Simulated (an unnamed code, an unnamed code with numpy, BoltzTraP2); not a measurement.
# LuF3: band edges, effective masses and transport, part 2 of 2

Aim: where do the bands of LuF3 have their extrema, how heavy are electrons and holes, and what Seebeck coefficient follows?

unnamed code; DFT LDA, scalar-relativistic, plane waves, PAW.

So far, gap on the ground-state mesh (eV): step 2 (a first look on a coarse mesh) 6.43; step 3 (relaxing cell and atoms, k-mesh 9×9×6, smearing width 0.02 eV) 6.44; step 6 (k-mesh 9×9×6, smearing width 0.01 eV, other band count) 6.44. Also electron density-of-states mass at 300 K (m_e): step 7 (transport from the interpolated bands) 0.519.

### 8. The same bands in BoltzTraP2

BoltzTraP2 reads the same dense bands, as an independent check.

This step: DFT LDA, scalar-relativistic, plane waves, PAW; rigid bands, constant relaxation time (BoltzTraP2 26.3.1).

Run with:

```console
> btp2 -vv -n 2 interpolate -m 5 -e -0.19 -E 0.19 boltztrap.boltztrap
> btp2 -vv -n 2 integrate interpolation.bt2 300:801:250
```

Run time: 4.8 s. Hardware: 2 threads of Arm Neoverse V2, shared host; peak memory 0.51 GiB.

Resolved: 1.6 or more steps of the interpolation mesh to the thermal or Fermi wavevector, and some 400 points in the thermal shell; interpolated between the rows of .condtens and .halltens to the stated doping; y agrees with x. Transport, by row:

```csv
T (K),"doping (cm^-3, + holes)",mu - E_VBM (eV),S x (uV/K),S z (uV/K),sigma/tau x (1/(Ω m s)),sigma/tau z (1/(Ω m s)),kappa_e/tau x (W/(m K s)),kappa_e/tau z (W/(m K s)),"R_H xyz, B along z (cm³/C)",resolved by the mesh
300,-1.00e21,7.09,-16.1,-19.9,4.67e19,4.34e19,3.55e14,3.37e14,-0.00637,no
300,-3.00e20,6.747,-34.5,-27,1.54e19,1.46e19,1.08e14,1.06e14,-0.0207,no
300,-1.00e20,6.591,-69.8,-72.8,5.32e18,5.00e18,3.79e13,3.37e13,-0.0634,no
300,-3.00e19,6.503,-137.6,-139.5,1.65e18,1.53e18,1.03e13,9.12e12,-0.207,no
300,-1.00e19,6.456,-216.6,-223,5.51e17,4.94e17,3.26e12,2.83e12,-0.623,no
300,-1.00e18,6.387,-404.2,-421.2,5.51e16,4.68e16,3.28e11,2.52e11,-6.24,no
300,1.00e18,0.135,663.5,671.2,8.34e15,2.05e16,4.62e10,1.28e11,4.4,yes
300,1.00e19,0.0751,465.8,473.6,8.33e16,2.05e17,4.64e11,1.28e12,0.438,yes
300,3.00e19,0.0458,372.6,380.6,2.48e17,6.11e17,1.39e12,3.83e12,0.144,yes
300,1.00e20,0.0116,273.5,282.2,8.15e17,2.01e18,4.58e12,1.27e13,0.0413,yes
300,3.00e20,-0.0246,190.3,200.8,2.34e18,5.85e18,1.34e13,3.75e13,0.012,yes
300,1.00e21,-0.0769,113.8,127.4,6.87e18,1.81e19,4.03e13,1.17e14,0.00215,yes
550,-1.00e21,7.077,-34.3,-38.3,4.64e19,4.41e19,6.30e14,6.68e14,-0.00637,yes
550,-3.00e20,6.742,-62,-63.2,1.52e19,1.45e19,1.91e14,1.83e14,-0.0208,no
550,-1.00e20,6.58,-118.3,-120.2,5.34e18,4.98e18,6.11e13,5.77e13,-0.0623,no
550,-3.00e19,6.477,-202.7,-205,1.63e18,1.51e18,1.73e13,1.61e13,-0.207,yes
550,-1.00e19,6.412,-290.9,-294.7,5.46e17,4.99e17,5.65e12,5.14e12,-0.622,yes
550,-1.00e18,6.296,-486,-491.3,5.47e16,4.95e16,5.59e11,5.00e11,-6.22,yes
550,1.00e18,0.3021,757.6,774.6,6.38e15,1.72e16,5.84e10,1.72e11,2.89,yes
550,1.00e19,0.1928,559.5,576.5,6.37e16,1.72e17,5.85e11,1.73e12,0.288,yes
550,3.00e19,0.1403,465.3,482.4,1.91e17,5.15e17,1.75e12,5.18e12,0.095,yes
550,1.00e20,0.0817,363.1,380.3,6.28e17,1.70e18,5.80e12,1.71e13,0.0274,yes
550,3.00e20,0.0256,272.7,290.1,1.83e18,5.02e18,1.71e13,5.04e13,0.00816,yes
550,1.00e21,-0.0442,181.3,198.9,5.56e18,1.58e19,5.40e13,1.58e14,0.00157,yes
800,-1.00e21,7.051,-52.1,-66.6,4.41e19,4.34e19,8.56e14,1.06e15,-0.00662,yes
800,-3.00e20,6.732,-89.6,-91.7,1.50e19,1.44e19,2.67e14,2.60e14,-0.0209,yes
800,-1.00e20,6.56,-155.9,-158.6,5.26e18,4.94e18,8.41e13,8.03e13,-0.0623,no
800,-3.00e19,6.439,-247.6,-250.5,1.60e18,1.49e18,2.42e13,2.29e13,-0.208,yes
800,-1.00e19,6.352,-338.5,-341.9,5.37e17,4.97e17,7.97e12,7.47e12,-0.623,yes
800,-1.00e18,6.188,-535.1,-538.8,5.38e16,4.96e16,7.91e11,7.36e11,-6.23,yes
800,1.00e18,0.4931,818.1,830.9,4.92e15,1.42e16,6.08e10,1.69e11,1.75,yes
800,1.00e19,0.3342,619.8,632.7,4.92e16,1.42e17,6.09e11,1.69e12,0.174,yes
800,3.00e19,0.2582,525.4,538.2,1.47e17,4.25e17,1.82e12,5.05e12,0.0575,yes
800,1.00e20,0.1743,422.5,435.1,4.87e17,1.41e18,6.05e12,1.68e13,0.0166,yes
800,3.00e20,0.096,330,342.3,1.43e18,4.18e18,1.79e13,4.95e13,0.00489,yes
800,1.00e21,0.0046,233.3,244.2,4.48e18,1.34e19,5.74e13,1.57e14,8.71e-4,yes
```

Where its mesh resolves the carriers it lies within 2 µV/K of the own sums, in the mean over directions.

### 9. Transport again, with the gap or the interpolation changed

Another number of star functions tests whether the interpolation has settled.

This step: DFT LDA, scalar-relativistic, plane waves, PAW (unnamed code with numpy post-processing).

Numbers from this step:

| Property | Result |
| --- | --- |
| electron density-of-states mass at 300 K | 0.524 m_e, all valleys; rough where light |

Mean of the diagonal. Table of Seebeck coefficient by n-type doping:

```csv
n-type doping (cm^-3),300 K (μV/K),600 K (μV/K),900 K (μV/K)
1.0e17,-607,-696,-749
1.0e18,-409,-498,-551
3.0e18,-316,-403,-457
1.0e19,-217,-302,-354
3.0e19,-,-212,-263
1.0e20,-69.7,-126,-170
3.0e20,-35.3,-69.2,-102
1.0e21,-17.6,-39.9,-65.5
```

Mean of the diagonal. Table of Seebeck coefficient by p-type doping:

```csv
p-type doping (cm^-3),300 K (μV/K),600 K (μV/K),900 K (μV/K)
1.0e17,865,976,1039
1.0e18,667,778,841
3.0e18,572,683,746
1.0e19,469,580,643
3.0e19,376,485,548
1.0e20,277,383,445
3.0e20,194,292,352
1.0e21,119,199,253
```

Settings: bands on 18×18×12 points, 918 star functions (2 a point), sums on 70×70×50; no shift of the gap.

For p-type 1e18 cm⁻³ at 900 K the Seebeck coefficient goes from 841 to 841 µV/K.

### 10. Outcome

- gap: 6.445 eV, indirect
- valence-band maximum: K
- conduction-band minimum: Γ
- electron masses (mₑ): 0.503, 0.503, 0.533
- hole masses (mₑ): 1.1, 2.56, 2.57
- hole valleys: 2
- Seebeck coefficient at 300 K, n-type 1e19 cm⁻³ (x, y, z): -218, -218, -216 µV/K
- Seebeck coefficient at 300 K, p-type 1e19 cm⁻³ (x, y, z): 466, 466, 476 µV/K

**Reading.** LuF3 has an indirect gap of 6.44 eV at this level, from K to Γ, with conductivity masses of 0.51 mₑ (from the curvature) for electrons and 1.8 mₑ for holes. The conduction valley is nearly isotropic. At 1e20 cm⁻³ and 300 K the power factor over τ is larger for holes, by a factor of 3.7; equal relaxation times are assumed, which favours heavy bands. BoltzTraP2 and the finer own interpolation differ by 1 µV/K in the median over 6 shared points, 1 at most. Between 1e17 and 1e18 cm⁻³ the Seebeck coefficient of holes falls by 198 µV/K, the (k/e) ln 10 = 198 µV/K a decade of a non-degenerate gas. Holes in wide-gap halides tend to trap themselves and hop, and such crystals are hard to dope, so the p-type rows are formal. Semilocal functionals usually give gaps that are too small, and light masses that are too light along with them. Spin–orbit coupling is left out, which can shift and split bands of the heavier elements. Heavy hole masses rest on level differences of a few meV, which the changing plane-wave count disturbs at this cutoff; they can be off by a quarter.

[Launcher and loader lines and one remark on files are left out of these logs.]

[Logs are printed without paths, hosts, clocks, repeated set-up lines and the standing remarks that a program may print on its own settings, such as how far it seeks lower states.]

[Hosts, paths, dates, database ids (printed as entryN), source tags and the programs' standing remarks are cut or masked in the printed files.]
